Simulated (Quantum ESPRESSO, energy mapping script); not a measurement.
# NiS: energy mapping under PBE+U (6.9 eV), QE, GBRV, part 2 of 2

Aim: the exchange couplings of NiS from the energies of a few collinear orders, and the ordering temperature that they give.

PBE with U = 6.9 eV on Ni d, ortho-atomic projectors; plane waves, U on orthogonalised atomic orbitals unless named otherwise, collinear spin, no spin–orbit coupling.

So far. Step 3 (Order 1: parallel, cell A of 4 atoms): The run ends ferromagnetic. Step 4 (Compensated +− start in cell A (4 atoms)): The run ends antiferromagnetic, 227.19 meV a magnetic atom below the parallel order of its cell.

The database entry behind the starting cell differs from later determinations by our own check (about 0.4 % short), so it need not match the best structure at ambient conditions.

## Step 5: Parallel start in cell B (8 atoms)

Level of this step: PBE with U = 6.9 eV on Ni d, ortho-atomic projectors, GBRV potentials (Quantum ESPRESSO).

The parallel order again, as the reference for this cell.

pw.in reads:

```
&control
  calculation = 'scf'
  prefix = 'pw'
  outdir = './tmp/'
  pseudo_dir = './pseudo/'
  verbosity = 'low'
/
&system
  ibrav = 0
  nat = 8
  ntyp = 2
  ecutwfc = 45
  ecutrho = 360
  nbnd = 72
  occupations = 'smearing'
  smearing = 'fd'
  degauss = 0.00367493
  nspin = 2
  starting_magnetization(1) = 0.1111
/
&electrons
  conv_thr = 2.0e-08
  electron_maxstep = 120
  mixing_beta = 0.3
  mixing_mode = 'plain'
/
ATOMIC_SPECIES
  Ni 58.6934 Ni.upf
  S 32.0600 S.upf
CELL_PARAMETERS angstrom
  -3.42500000 0.00000000 0.00000000
  0.00000000 0.00000000 -5.34000000
  0.00000000 -5.93227402 0.00000000
ATOMIC_POSITIONS crystal
  Ni 0.50000000 0.00000000 0.50000000
  Ni 0.00000000 0.00000000 0.00000000
  Ni 0.50000000 0.50000000 0.50000000
  Ni 0.00000000 0.50000000 0.00000000
  S 0.50000000 0.75000000 0.16666667
  S 0.00000000 0.75000000 0.66666667
  S 0.00000000 0.25000000 0.33333333
  S 0.50000000 0.25000000 0.83333333
K_POINTS automatic
  10 7 6 0 0 0
HUBBARD {ortho-atomic}
U Ni-3d 6.9
```

The run is started by

```sh
OMP_NUM_THREADS=1 mpirun -n 4 pw.x -nk 4 -in pw.in > pw.out
```

Output:

```text
[banner, memory and clock lines left out]
Program PWSCF v.7.5 starts
[...]
unit-cell volume          =     732.1830 (a.u.)^3
     number of atoms/cell      =            8
[...]
number of electrons       =        96.00
     number of Kohn-Sham states=           72
     kinetic-energy cutoff     =      45.0000  Ry
     charge density cutoff     =     360.0000  Ry
[...]
The total energy is F=E-TS. E is the sum of the following terms:
     one-electron contribution =   -1031.93919606 Ry
     hartree contribution      =     564.19486672 Ry
     xc contribution           =    -176.75446766 Ry
     ewald contribution        =    -824.80575936 Ry
     Hubbard energy            =       0.43832341 Ry
     total magnetization       =     7.99 Bohr mag/cell
     absolute magnetization    =     8.03 Bohr mag/cell
     convergence has been achieved in  24 iterations
[key lines of the parts left out:]
!    total energy              =   -1468.86634447 Ry
the Fermi energy is    13.1275 ev
```

Elapsed: 15 min, on 4 MPI ranks of Arm Neoverse V1, shared host; peak memory 2 GiB.

The run ends ferromagnetic. For each magnetic atom its energy differs from the parallel run of the first cell by -0.01 meV, an error that one common reference would have brought in.

## Step 6: Order 4: compensated +−−+, cell B of 8 atoms

This order reverses 2 of the 2 neighbours at 2.67 Å and 4 of the 6 neighbours at 3.42 Å, counted for an average magnetic atom.

Edit pw.in of step 5 so:

```diff
@@ -10,6 +10,6 @@
   nat = 8
-  ntyp = 2
+  ntyp = 3
   ecutwfc = 45
   ecutrho = 360
-  nbnd = 72
+  nbnd = 67
   occupations = 'smearing'
@@ -19,2 +19,3 @@
   starting_magnetization(1) = 0.1111
+  starting_magnetization(2) = -0.1111
 /
@@ -27,3 +28,4 @@
 ATOMIC_SPECIES
-  Ni 58.6934 Ni.upf
+  Ni1 58.6934 Ni.upf
+  Ni2 58.6934 Ni.upf
   S 32.0600 S.upf
@@ -34,6 +36,6 @@
 ATOMIC_POSITIONS crystal
-  Ni 0.50000000 0.00000000 0.50000000
-  Ni 0.00000000 0.00000000 0.00000000
-  Ni 0.50000000 0.50000000 0.50000000
-  Ni 0.00000000 0.50000000 0.00000000
+  Ni1 0.50000000 0.00000000 0.50000000
+  Ni2 0.00000000 0.00000000 0.00000000
+  Ni2 0.50000000 0.50000000 0.50000000
+  Ni1 0.00000000 0.50000000 0.00000000
   S 0.50000000 0.75000000 0.16666667
@@ -45,2 +47,3 @@
 HUBBARD {ortho-atomic}
-U Ni-3d 6.9
+U Ni1-3d 6.9
+U Ni2-3d 6.9
```

Output:

```text
[banner, memory and clock lines left out]
Program PWSCF v.7.5 starts
[...]
unit-cell volume          =     732.1830 (a.u.)^3
     number of atoms/cell      =            8
[...]
number of electrons       =        96.00
     number of Kohn-Sham states=           67
     kinetic-energy cutoff     =      45.0000  Ry
     charge density cutoff     =     360.0000  Ry
[...]
The total energy is F=E-TS. E is the sum of the following terms:
     one-electron contribution =   -1033.13781965 Ry
     hartree contribution      =     565.30031226 Ry
     xc contribution           =    -176.75040226 Ry
     ewald contribution        =    -824.80575936 Ry
     Hubbard energy            =       0.48846383 Ry
     total magnetization       =     0.00 Bohr mag/cell
     absolute magnetization    =     6.69 Bohr mag/cell
     convergence has been achieved in  26 iterations
[key lines of the parts left out:]
!    total energy              =   -1468.90520521 Ry
the Fermi energy is    13.1130 ev
```

Wall time 11 min (4 MPI ranks); peak memory 1.6 GiB.

The run ends antiferromagnetic, 132.37 meV a magnetic atom below the parallel order of its cell.

## Step 7: Order 5: compensated +−+−, cell B of 8 atoms

This order reverses 0 of the 2 neighbours at 2.67 Å and 4 of the 6 neighbours at 3.42 Å, counted for an average magnetic atom.

Edit pw.in of step 6 so:

```diff
@@ -38,4 +38,4 @@
   Ni2 0.00000000 0.00000000 0.00000000
-  Ni2 0.50000000 0.50000000 0.50000000
-  Ni1 0.00000000 0.50000000 0.00000000
+  Ni1 0.50000000 0.50000000 0.50000000
+  Ni2 0.00000000 0.50000000 0.00000000
   S 0.50000000 0.75000000 0.16666667
```

Output:

```text
[banner, memory and clock lines left out]
Program PWSCF v.7.5 starts
[...]
unit-cell volume          =     732.1830 (a.u.)^3
     number of atoms/cell      =            8
[...]
number of electrons       =        96.00
     number of Kohn-Sham states=           67
     kinetic-energy cutoff     =      45.0000  Ry
     charge density cutoff     =     360.0000  Ry
[...]
The total energy is F=E-TS. E is the sum of the following terms:
     one-electron contribution =   -1033.37103538 Ry
     hartree contribution      =     565.54805921 Ry
     xc contribution           =    -176.76626423 Ry
     ewald contribution        =    -824.80575936 Ry
     Hubbard energy            =       0.49492273 Ry
     total magnetization       =     0.00 Bohr mag/cell
     absolute magnetization    =     6.76 Bohr mag/cell
     convergence has been achieved in  23 iterations
[key lines of the parts left out:]
!    total energy              =   -1468.90018519 Ry
the Fermi energy is    13.1592 ev
```

Elapsed: 9.7 min, on 4 MPI ranks; peak memory 1.6 GiB.

The run ends antiferromagnetic, 115.11 meV a magnetic atom below the parallel order of its cell.

## Step 8: From energies to couplings

Each energy difference is a sum of couplings weighted by the pairs that the order reverses. A few near shells are fitted to the differences by least squares. Energies are those extrapolated to zero occupation width, not the free energies F.

Energies from the parallel order of the same cell:

```
                     order  atoms  energy (meV a magnetic atom)  moments (μB)  moments kept as typed  opposed neighbours at 2.67, 3.42 Å
        parallel in cell A      4                          0.00          1.62                    yes                                0, 0
  compensated +− in cell A      4                       -227.19          1.44                    yes                                2, 0
        parallel in cell B      8                          0.00          1.62                    yes                                0, 0
compensated +−−+ in cell B      8                       -132.37          1.52                    yes                                2, 4
compensated +−+− in cell B      8                       -115.11          1.50                    yes                                0, 4
```

Fitted to E = −Σ J e·e over ordered pairs of unit vectors (J > 0 favours parallel moments):

```
 pair  distance (Å)  neighbours  J (meV)
Ni–Ni          2.67           2    -39.3
Ni–Ni          3.42           6    -5.64
```

These orders cannot tell some unfitted shells from fitted ones: the value at 3.42 Å holds J(3.42) + J(5.93) + 2 J(6.34); other unfitted shells add to the values wholly or in part.

Adding the shell at 4.34 Å gives -17, -1.3 and -6.6 meV, an exact solve that tests nothing.

Limits of this fit: it misses the energies by up to 70 meV, so no temperature is drawn; it ranks the two lowest orders otherwise than their energies do; one more shell would shift couplings by over a fifth of the largest.

## Step 9: Summary of results

| Property | Result |
| --- | --- |
| lowest order tried | compensated +− in cell A |
| largest fitted value (a combination of shells), Ni–Ni at 2.67 Å | -39.3 meV |

What this shows: Of the orders tried, NiS prefers the order “compensated +− in cell A” under PBE+U (6.9 eV), QE, GBRV, with 2 of 2 neighbours at 2.67 Å and 0 of 6 neighbours at 3.42 Å opposed. Orders that were not tried, spirals among them, may lie lower. The largest fitted coupling is the Ni–Ni pair at 2.67 Å, antiferromagnetic at -39 meV, across a ligand at about 68°. It also takes up the part of reversed shells that are not fitted, so neither its size nor its rank as a single path is established. The orders also reverse pairs at 4.34 Å, which are not fitted, so the fitted values hold their part too. No fitted order reverses the pairs at 5.34 Å, so their coupling is unknown and is set to zero in the model. With 3 differences for 2 couplings the fit misses by 70 meV at most, which is not small: farther shells, terms beyond the Heisenberg form or the mesh can cause that. Taking in the shell at 4.34 Å as well gives -17, -1.3 and -6.6 meV. That shift shows how loosely these orders fix the split between shells; the shorter fit, which has an equation to spare, is the one used. In the fitted orders moments change by up to 11 % against the parallel run of the same cell, so the mapping is rough.

[Logs and program files are shortened in this print: banners, set-up blocks, solver, clock and traceback lines can be left out without a mark of their own.]

[Logs are printed without paths, hosts, clocks, repeated set-up lines and the standing remarks that a program may print on its own settings, such as how far it seeks lower states.]

[Hosts, paths, dates, database ids (printed as entryN), source tags and the programs' standing remarks are cut or masked in the printed files.]

[Where a cell is said to come from a database of computed structures, the database is the Materials Project.]
